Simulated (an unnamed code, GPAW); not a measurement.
## Optical response of a layer of ZrS2 (model structure)

Wanted: the polarisability per area and the absorbance of a ZrS2 (model structure) sheet. The structure is a model built here, which may or may not match a known phase. The cell is first relaxed with the unnamed code.

Calculated with GPAW 26.7.0; DFT, LDA, plane-wave PAW (GPAW data sets), scalar-relativistic, RPA, optical limit.

### 1. The starting structure

The cell holds 3 atoms: 1 Zr and 2 S. Cell: a = 3.536 Å, b = 3.536 Å, c = 29.703 Å, α = 90.0°, β = 90.0°, γ = 120.0°. All Ti replaced by Zr in a single layer of TiS2. Vacuum lies along c. The height across the vacuum is the one that the program set for its solve, not the one typed.

Coordinates:

```cif
data_structure
_symmetry_space_group_name_H-M 'P 1'
_symmetry_Int_Tables_number 1
_cell_length_a 3.5365
_cell_length_b 3.5365
_cell_length_c 29.7028
_cell_angle_alpha 90.000
_cell_angle_beta 90.000
_cell_angle_gamma 120.000
_cell_volume 321.72
loop_
_atom_site_label
_atom_site_type_symbol
_atom_site_fract_x
_atom_site_fract_y
_atom_site_fract_z
_atom_site_occupancy
Zr1 Zr 0.00000 0.00000 0.31727 1
S2 S 0.33333 0.66667 0.26759 1
S3 S 0.66667 0.33333 0.36695 1
```

### 2. Relaxation

Spectra hang on bond lengths, so the cell is first brought to its minimum.

This step: DFT, LDA, plane-wave PAW, default files, scalar-relativistic, relaxation (unnamed code).

input.yaml

```yaml
crystal:
  lattice:
    - [3.53649189, 0.0, 0.0]
    - [-1.76824595, 3.06269182, 0.0]
    - [0.0, 0.0, 18.8475]
  atoms:
    - { symbol: Zr, position: [0.0, 0.0, 0.5] }
    - { symbol: S, position: [0.33333333, 0.66666667, 0.42170327] }
    - { symbol: S, position: [0.66666667, 0.33333333, 0.57829673] }
  periodic: [true, true, false]
kpoints:
  mp_grid: { grid: [7, 7, 1] }
scf:
  occupations: { method: fermi_dirac, width: 0.05 }
hamiltonian:
  xc: lda
output:
  forces: true
  stress: true
relax:
  f_tol: 0.02
  max_steps: 50
  cell: {}
```

Run with:

```
$ dft run input.yaml --threads 1 --pin off --max-ram 4096MiB --backend cpu --events-out ev --progress --plain --runs-dir out
```

Numbers of over 12 decimals in the logs are rounded to 6 here.

The program printed:

```text
Warning: crystal.periodic: the lattice vector that does not repeat stood 0.000° off the slab's normal, 18.848 Å along it as the deck builds it. The run solves the slab on a vector along the normal, 29.703 Å long, with every atom where it was (on the deck's vector they left 15.90 Å outside them, and the widest stretch free of ions among them is 1.48 Å). A fractional position that the run reports is one of the run's ce [...]
crystal.periodic: the lattice vector that does not repeat stood 0.000° off the slab's normal, 18.848 Å along it as the deck builds it. The run solves the slab on a vector along the normal, 29.703 Å long, with every atom where it was (on the deck's vector they left 15.90 Å outside them, and the widest stretch free of ions among them is 1.48 Å). A fractional position that the run reports is one of the run's cell, which [...]
Engine: dft, aarch64-unknown-linux-gnu
Pseudopotentials: kind: paw
Pseudopotential: Zr, paw, valence charge 12, recommended cutoff 420 eV (normal), Zr.paw
Pseudopotential: S, paw, valence charge 6, recommended cutoff 420 eV (normal), S.paw
Functional definition: SPW92
  exchange = slater_x
  correlation = pw_c
Crystal: 3 atoms, lattice volume = 321.716 Å³
Basis set: ecut = 420 eV, 6249 PW (Γ)
Bands: 16, of which v1, the nominal top of the filled ones, is band 12 counted from 1 (11 counted from 0)
Symmetry: 12 space group operations
Space group: P-3m1 (ITA 164), of the structure as read, at distance tolerance 6.9e-5 Å
k-points: 8 of 49
Non-local potential: Zr, projectors of the file, l = 0: 3, l = 1: 2, l = 2: 2, l = 3: 2
Non-local potential: S, projectors of the file, l = 0: 2, l = 1: 2, l = 2: 2
PAW form: soft (Blöchl's): semilocal exchange-correlation on the pseudo side does not see the compensation charge
PAW frozen core: Zr, regenerated for the run's functional, and the local potential with it (the file was generated under x = pbe(κ = 0.804, μ = 0.219515), c = pbe(β = 0.066725))
PAW frozen core: S, regenerated for the run's functional, and the local potential with it (the file was generated under x = pbe(κ = 0.804, μ = 0.219515), c = pbe(β = 0.066725))
PAW one-centre angular grid: Zr, 590 points (default); XC on 64 Gauss nodes
PAW one-centre angular grid: S, 110 points (default); XC on 64 Gauss nodes
Initial density: superposition of atomic densities (neutral atoms: chi_scale 0, normalization atom), corrected by the library's trained network
Initial wavefunctions: pseudopotential atomic-orbital guess
Functional: x = slater, c = lda
SCF iter   1: F=—  HF=-5821.101493 eV  |F-HF|=—  |Δ(HF+E_count)|=         —  Δρ=2.88e-3  dr2=3.76e-2  ethr=1.77e-3  ⟨swp⟩=13.0  Hψ=1188  notcnv=0
preconditioner: auto → none  [insulator: Δε(μ)=0.664 eV  Ē_g=7.896 eV  σ=0.050 eV  W_gap=1.00  n_scr=16 (ndim 8)  ℏωp=8.3 eV  f_vac=0.771  D(μ)=0.01/eV (n_scr^D=0)  ε∞_Penn≈2.1]
SCF iter   2: F=—  HF=-5821.104187 eV  |F-HF|=—  |Δ(HF+E_count)|=   2.69e-3  Δρ=2.28e-3  dr2=5.04e-2  ethr=1.57e-4  ⟨swp⟩=4.6  Hψ=397  notcnv=0
SCF iter   3: F=—  HF=-5821.095129 eV  |F-HF|=—  |Δ(HF+E_count)|=   9.06e-3  Δρ=9.35e-4  dr2=3.72e-3  ethr=1.57e-4  ⟨swp⟩=2.6  Hψ=215  notcnv=0
SCF iter   4: F=—  HF=-5821.094679 eV  |F-HF|=—  |Δ(HF+E_count)|=   4.50e-4  Δρ=2.72e-4  dr2=1.76e-4  ethr=1.55e-5  ⟨swp⟩=3.2  Hψ=228  notcnv=0
SCF iter   5: F=—  HF=-5821.094746 eV  |F-HF|=—  |Δ(HF+E_count)|=   6.65e-5  Δρ=4.30e-5  dr2=7.24e-6  ethr=7.34e-7  ⟨swp⟩=3.5  Hψ=233  notcnv=0
SCF iter   6: F=—  HF=-5821.094718 eV  |F-HF|=—  |Δ(HF+E_count)|=   2.81e-5  Δρ=2.11e-5  dr2=1.95e-6  ethr=3.01e-8  ⟨swp⟩=3.0  Hψ=285  notcnv=0
SCF iter   7: F=—  HF=-5821.094717 eV  |F-HF|=—  |Δ(HF+E_count)|=   5.36e-7  Δρ=9.55e-6  dr2=4.21e-7  ethr=8.14e-9  ⟨swp⟩=2.6  Hψ=254  notcnv=0
SCF iter   8: F=-5821.094717 eV  HF=-5821.094717 eV  |F-HF|=2.02e-8  |Δ(HF+E_count)|=   1.41e-7  Δρ=2.01e-6  dr2=2.40e-8  ethr=4.17e-10  ⟨swp⟩=7.0  Hψ=620  notcnv=0
SCF 1 converged in 8 iterations: F = -5821.094717 eV  dr2 = 2.40e-8
  greatest PAW one-centre occupation: 0.997 electrons in one spin orbital (limit 2), on the Zr atom at site 0 (counted from 0), in its partial waves of l = 0
relax step   1: F+E_penalty+E_count = -5821.09471704 eV  Δ(F+E_penalty+E_count) = +0.000e0 eV  max|allowed force component| = 2.999e-2 eV/Å  Δτ_max = 0.0000 Å  P = +2.021 N/m  Ω = 321.716 Å³  fix = [c, alpha, beta]  reactions: c +0.000 N/m  (8 SCF iters, dr2 threshold 1.00e-7 eV, accepted)
Crystal: 3 atoms, lattice volume = 336.376 Å³
Basis set: ecut = 420 eV, 6447 PW (Γ)
Initial density: handed on by an earlier stage of this run
Initial wavefunctions: those handed on with the density
iter 1 solved again at ethr=3.50e-5 eV; its pass at ethr=3.10e-3 eV (dr2=8.40e-3 eV) is discarded
SCF iter   1: F=—  HF=-5821.122874 eV  |F-HF|=—  |Δ(HF+E_count)|=         —  Δρ=1.22e-3  dr2=7.52e-3  ethr=3.50e-5  ⟨swp⟩=3.8  Hψ=1275  notcnv=0
preconditioner: auto → none  [insulator: Δε(μ)=1.058 eV  Ē_g=7.868 eV  σ=0.050 eV  W_gap=1.00  n_scr=16 (ndim 8)  ℏωp=8.1 eV  f_vac=0.774  D(μ)=0.00/eV (n_scr^D=0)  ε∞_Penn≈2.1]
SCF iter   2: F=—  HF=-5821.120880 eV  |F-HF|=—  |Δ(HF+E_count)|=   1.99e-3  Δρ=6.08e-4  dr2=2.57e-3  ethr=3.13e-5  ⟨swp⟩=2.0  Hψ=199  notcnv=0
SCF iter   3: F=—  HF=-5821.120811 eV  |F-HF|=—  |Δ(HF+E_count)|=   6.88e-5  Δρ=4.53e-4  dr2=2.29e-3  ethr=1.07e-5  ⟨swp⟩=3.0  Hψ=237  notcnv=0
SCF iter   4: F=—  HF=-5821.120362 eV  |F-HF|=—  |Δ(HF+E_count)|=   4.50e-4  Δρ=1.38e-4  dr2=3.70e-5  ethr=9.54e-6  ⟨swp⟩=2.4  Hψ=178  notcnv=0
SCF iter   5: F=—  HF=-5821.120330 eV  |F-HF|=—  |Δ(HF+E_count)|=   3.20e-5  Δρ=4.82e-5  dr2=4.10e-6  ethr=1.54e-7  ⟨swp⟩=3.0  Hψ=266  notcnv=0
SCF iter   6: F=—  HF=-5821.120329 eV  |F-HF|=—  |Δ(HF+E_count)|=   5.10e-7  Δρ=9.07e-6  dr2=3.68e-7  ethr=1.71e-8  ⟨swp⟩=3.0  Hψ=283  notcnv=0
SCF iter   7: F=-5821.120329 eV  HF=-5821.120329 eV  |F-HF|=1.54e-9  |Δ(HF+E_count)|=   1.14e-7  Δρ=1.73e-6  dr2=5.07e-9  ethr=1.25e-9  ⟨swp⟩=6.1  Hψ=567  notcnv=0
SCF 2 converged in 7 iterations: F = -5821.120329 eV  dr2 = 5.07e-9
relax step   2: F+E_penalty+E_count = -5821.12032908 eV  Δ(F+E_penalty+E_count) = -2.561e-2 eV  max|allowed force component| = 1.407e-1 eV/Å  Δτ_max = 0.0523 Å  P = +0.131 N/m  Ω = 336.376 Å³  energy of the carried Pulay correction = -3.533e-4 eV  fix = [c, alpha, beta]  reactions: c +0.000 N/m  (7 SCF iters, dr2 threshold 3.00e-7 eV, accepted)
Crystal: 3 atoms, lattice volume = 336.169 Å³
Basis set: ecut = 420 eV, 6435 PW (Γ)
iter 1 solved again at ethr=3.20e-5 eV; its pass at ethr=3.10e-3 eV (dr2=7.68e-3 eV) is discarded
SCF iter   1: F=—  HF=-5821.120674 eV  |F-HF|=—  |Δ(HF+E_count)|=         —  Δρ=7.86e-4  dr2=7.82e-3  ethr=3.20e-5  ⟨swp⟩=2.1  Hψ=986  notcnv=0
preconditioner: auto → none  [insulator: Δε(μ)=1.003 eV  Ē_g=7.822 eV  σ=0.050 eV  W_gap=1.00  n_scr=16 (ndim 8)  ℏωp=8.1 eV  f_vac=0.771  D(μ)=0.00/eV (n_scr^D=0)  ε∞_Penn≈2.1]
SCF iter   2: F=—  HF=-5821.121698 eV  |F-HF|=—  |Δ(HF+E_count)|=   1.02e-3  Δρ=9.99e-4  dr2=1.38e-2  ethr=3.20e-5  ⟨swp⟩=3.1  Hψ=286  notcnv=0
SCF iter   3: F=—  HF=-5821.119164 eV  |F-HF|=—  |Δ(HF+E_count)|=   2.53e-3  Δρ=2.39e-4  dr2=5.33e-4  ethr=3.20e-5  ⟨swp⟩=2.1  Hψ=189  notcnv=0
SCF iter   4: F=—  HF=-5821.119028 eV  |F-HF|=—  |Δ(HF+E_count)|=   1.36e-4  Δρ=4.12e-5  dr2=1.13e-5  ethr=2.22e-6  ⟨swp⟩=3.1  Hψ=230  notcnv=0
SCF iter   5: F=—  HF=-5821.119004 eV  |F-HF|=—  |Δ(HF+E_count)|=   2.41e-5  Δρ=1.91e-5  dr2=1.71e-6  ethr=4.71e-8  ⟨swp⟩=3.1  Hψ=282  notcnv=0
SCF iter   6: F=-5821.119004 eV  HF=-5821.119004 eV  |F-HF|=1.75e-7  |Δ(HF+E_count)|=   3.50e-7  Δρ=5.39e-6  dr2=2.11e-7  ethr=1.25e-9  ⟨swp⟩=7.2  Hψ=629  notcnv=0
SCF 3 converged in 6 iterations: F = -5821.119004 eV  dr2 = 2.11e-7
relax step   3: F+E_penalty+E_count = -5821.11900353 eV  Δ(F+E_penalty+E_count) = +1.326e-3 eV  max|allowed force component| = 1.900e-1 eV/Å  Δτ_max = 0.0288 Å  P = -0.657 N/m  Ω = 336.169 Å³  energy of the carried Pulay correction = -3.484e-4 eV  fix = [c, alpha, beta]  (6 SCF iters, dr2 threshold 3.00e-7 eV, rejected (line search))
[...]
relax step   4: F+E_penalty+E_count = -5821.12234096 eV  Δ(F+E_penalty+E_count) = -2.012e-3 eV  max|allowed force component| = 6.230e-3 eV/Å  Δτ_max = 0.0140 Å  P = -0.067 N/m  Ω = 335.398 Å³  energy of the carried Pulay correction = -3.302e-4 eV  fix = [c, alpha, beta]  reactions: c -0.000 N/m  (9 SCF iters, accepted)
[...]
relax step   5: F+E_penalty+E_count = -5821.12240703 eV  Δ(F+E_penalty+E_count) = -6.607e-5 eV  max|allowed force component| = 6.069e-4 eV/Å  Δτ_max = 0.0020 Å  P = -0.004 N/m  Ω = 334.846 Å³  energy of the carried Pulay correction = -3.171e-4 eV  fix = [c, alpha, beta]  reactions: c -0.000 N/m  (5 SCF iters, dr2 threshold 6.75e-9 eV, accepted)
Initial wavefunctions: pseudopotential atomic-orbital guess (no wavefunctions were taken with the density)
iter 1 solved again at ethr=1.32e-7 eV; its pass at ethr=3.10e-3 eV (dr2=3.16e-5 eV) is discarded
SCF iter   1: F=—  HF=-5821.122768 eV  |F-HF|=—  |Δ(HF+E_count)|=         —  Δρ=1.68e-5  dr2=8.72e-8  ethr=1.32e-7  ⟨swp⟩=5.5  Hψ=1737  notcnv=0
preconditioner: auto → none  [insulator: Δε(μ)=1.007 eV  Ē_g=7.852 eV  σ=0.050 eV  W_gap=1.00  n_scr=16 (ndim 8)  ℏωp=8.1 eV  f_vac=0.771  D(μ)=0.00/eV (n_scr^D=0)  ε∞_Penn≈2.1]
SCF iter   2: F=—  HF=-5821.122766 eV  |F-HF|=—  |Δ(HF+E_count)|=   2.03e-6  Δρ=8.42e-6  dr2=2.13e-8  ethr=3.63e-10  ⟨swp⟩=3.9  Hψ=343  notcnv=0
SCF iter   3: F=—  HF=-5821.122781 eV  |F-HF|=—  |Δ(HF+E_count)|=   1.55e-5  Δρ=4.65e-7  dr2=2.04e-9  ethr=8.87e-11  ⟨swp⟩=3.0  Hψ=225  notcnv=0
SCF iter   4: F=—  HF=-5821.122781 eV  |F-HF|=—  |Δ(HF+E_count)|=   1.62e-8  Δρ=2.98e-7  dr2=1.03e-9  ethr=8.51e-12  ⟨swp⟩=3.4  Hψ=251  notcnv=0
SCF iter   5: F=—  HF=-5821.122781 eV  |F-HF|=—  |Δ(HF+E_count)|=   2.69e-9  Δρ=1.33e-7  dr2=1.58e-10  ethr=4.27e-12  ⟨swp⟩=2.0  Hψ=165  notcnv=0
SCF iter   6: F=-5821.122781 eV  HF=-5821.122781 eV  |F-HF|=2.91e-11  |Δ(HF+E_count)|=  8.90e-10  Δρ=2.33e-8  dr2=2.62e-12  ethr=1.00e-12  ⟨swp⟩=8.2  Hψ=911  notcnv=0
SCF 6 converged in 6 iterations: F = -5821.122781 eV  dr2 = 2.62e-12
relax step   6: F+E_penalty+E_count = -5821.12278108 eV  Δ(F+E_penalty+E_count) = -3.740e-4 eV  max|allowed force component| = 7.903e-4 eV/Å  Δτ_max = 0.0000 Å  P = +0.000 N/m  Ω = 334.846 Å³  fix = [c, alpha, beta]  reactions: c +0.000 N/m  stress off target by 2.03e-4 N/m on what of the cell is left free  SCF on the basis re-selected at this cell (its energy is not comparable with the rows above)  (6 SCF iters)
basis re-selected at this cell: Δ(F+E_penalty+E_count) = -3.740e-4 eV, ΔP = +0.005 N/m vs the last step (what re-selecting the basis moved, of the pressure what is left beyond the Pulay correction that the steps carried, after the strain that the cell walked since its last selection, with what the two solves' SCF thresholds leave and, on support functions, any second-order correction that the steps lacked; it is no measure of the basis error at this ecutwfc). The dense FFT grid was sized anew with the basis: this SCF ran on 25×25×200 points, the steps before it on 24×24×200, so part of this shift can come from that change (see relax.cell in the input reference). [rest of the remark cut]
SCF converged after 6 iterations
Free energy (F): -5821.122781 eV
Harris-Foulkes:  -5821.122781 eV  (|F-HF|=2.91e-11)
Internal energy: -5821.122774 eV  (E = F + TS)
E sigma→0 (E₀):  -5821.122778 eV
Entropy (-TS):   -0.000007 eV (-0.002 meV/atom)
Fermi energy:    -6.022088 eV
--- Per-component energies (eV) ---
  E_band       = -487.897698
  E_kinetic    = 549.586846
  E_local      = -29158.533417  (includes V_loc(G=0)·N_el)
  E_nonlocal   = 140.937144
  E_hartree    = 14220.655245
  E_xc         = -354.137044
  E_vxc        = -367.505258  (∫ρ·V_xc dr)
  E_paw        = -3986.167599  (= ΣΔE_a)
  E_vpaw       = -93.693482  (= ΣTr[D̂ρ^β])
  E_aug_tail   = 0.000024  (compensation charges beyond the density's cutoff)
  E_ewald      = 12765.859230
  E_core_change = 0.676796  (= ΣΔE_core)
  E_smearing   = -0.000007  (= −TS)
  E_closure    = -0.000000  (closes the sum)
  Σ components = -5821.122781   (vs F -5821.122781, Δ=0.00e0)
--- Forces (eV/Å), atoms counted from 1 ---
  atom   1  Zr    -0.00000000    -0.00000000     0.00000000
  atom   2  S      0.00000000     0.00000000     0.00079029
  atom   3  S      0.00000000    -0.00000000    -0.00079029
  max |Σ_I F_I| component: 3.70e-17 eV/Å
--- 2D stress c σ (N/m, compression-positive) ---
        0.000203      -0.000000      -0.000000
       -0.000000       0.000203      -0.000000
       -0.000000      -0.000000       0.000000
  P = ½ c Tr σ = 0.0002 N/m
--- Relaxed structure (5 steps of the walk, 4 accepted, 1 SCFs on fresh bases) ---
  F+E_penalty+E_count = -5821.12278108 eV   max|allowed force component| = 7.903e-4 eV/Å   (the final SCF, on the basis selected at the relaxed cell)
  cell:  # Å, volume = 334.8464 Å³
    - [3.607936, 2.9450696369128127e-9, 0]
    - [-1.803968, 3.124564, 0]
    - [0, 0, 29.702790]
  atoms:
    - { symbol: Zr, position: [0, 0, 0.317268] }
    - { symbol: S, position: [0.333333, 0.666667, 0.268808] }
    - { symbol: S, position: [0.666667, 0.333333, 0.365728] }
```

The job ended after 14 s (1 thread of Arm Neoverse V2, shared host; peak memory 0.42 GiB).

With the open boundary the program solves in a cell lengthened to 29.7 Å along the normal; volumes below are of that cell.

Step by step:

```csv
step,energy less that of the first step (eV),largest force component (eV/Å),volume (Å³)
1,0.0000,0.0300,321.72
2,-0.0256,0.1407,336.38
3,-0.0243,0.1900,336.17
4,-0.0276,0.0062,335.40
5,-0.0277,0.0006,334.85
6*,-0.0281,0.0008,334.85
```

Relaxation steps marked * repeat the geometry before them on a plane-wave basis chosen anew for their cell, so energy and pressure can jump there. Relaxation step 3 was tried and not accepted.

Forces are held to the 12 operations that the run works with; a distortion that breaks them can't arise in this run.

```csv
cell as run,before,after,change
a (Å),3.536,3.608,+2.0 %
b (Å),3.536,3.608,+2.0 %
```

The atoms that moved most (Å, along periodic axes as changes of fractional coordinates times the final cell, across vacuum about the mean position):

```csv
atom,dx,dy,dz,length
S3,0.000,0.000,-0.036,0.036
S2,0.000,0.000,0.036,0.036
```

Final coordinates:

```
Zr S
1.0
     3.60794    0.00000    0.00000
    -1.80397    3.12456    0.00000
     0.00000    0.00000   29.70279
Zr S
1 2
Direct
  0.00000 0.00000 0.31727
  0.33333 0.66667 0.26881
  0.66667 0.33333 0.36573
```

The relaxation ends with a largest force component of 7.9e-4 eV/Å.

(Continued in part 2 of 2.)

[Machine, clock and banner lines and Python warnings are left out of the logs.]

[Logs are printed without paths, hosts, clocks, repeated set-up lines and the standing remarks that a program may print on its own settings, such as how far it seeks lower states.]

[Hosts, paths, dates, database ids (printed as entryN), source tags and the programs' standing remarks are cut or masked in the printed files.]
